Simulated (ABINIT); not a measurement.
An input for ABINIT 10.8.3 (TlCl (Pm-3m)):

```
acell 3*1.0 Angstrom
rprim 
  3.834000000000 0.000000000000 0.000000000000
  0.000000000000 3.834000000000 0.000000000000
  0.000000000000 0.000000000000 3.834000000000
ntypat 2
znucl 81 17
natom 2
typat 1 2
xred 
  0.000000000000 0.000000000000 0.000000000000
  0.500000000000 0.500000000000 0.500000000000
pp_dirpath "pseudos"
pseudos "Tl.upf, Cl.upf"
ecut 34
nspinor 2
ngkpt 4 4 4
nshiftk 1
shiftk 0 0 0
kptopt 1
chksymbreak 0
istwfk *1
occopt 1
irdwfk 1
optdriver 4
nband 128
gwcalctyp 0
ecutsigx 34
symsigma 0
nkptgw 3
kptgw 
  0.5000000000 0.0000000000 0.0000000000
  0.5000000000 0.5000000000 0.5000000000
  0.0000000000 0.0000000000 0.0000000000
bdgw 
  25 32
  25 34
  25 34
ecuteps 4.4
irdscr 1
ppmodel 1
indata_prefix "in"
outdata_prefix "out"
tmpdata_prefix "tmp"
```

The database entry behind the starting cell differs from later determinations by our own check (0.1 to 0.3 % short, probably kX units), so it need not match the best structure at ambient conditions.

```sh
OMP_NUM_THREADS=1 mpirun -n 8 abinit run.abi > log
```

Q: Estimate wall time and host memory on 8 MPI ranks of Arm Neoverse V2, shared host.

It took 100 s; on shared hardware allow 50 s to 3.3 min. Peak host memory was 2.3 GiB.

[Paths, hosts, dates, memory and timing lines, banners, echoed tables and standing remarks are left out of the program output.]

[Logs are printed without paths, hosts, clocks, repeated set-up lines and the standing remarks that a program may print on its own settings, such as how far it seeks lower states.]

[Runs of the session that timed out or met a known fault of the program may be left out.]

[Hosts, paths, dates, database ids (printed as entryN), source tags and the programs' standing remarks are cut or masked in the printed files.]

[G0W0 gaps are taken among the corrected bands and points alone; a level outside them can change the order at an edge.]

[Where the unnamed code stands beside ABINIT at settings called matched, ABINIT's density can come from a denser mesh and the files from another edition; pairs whose starting gaps differed by over 0.03 eV were left out, so agreement reads better than it is.]
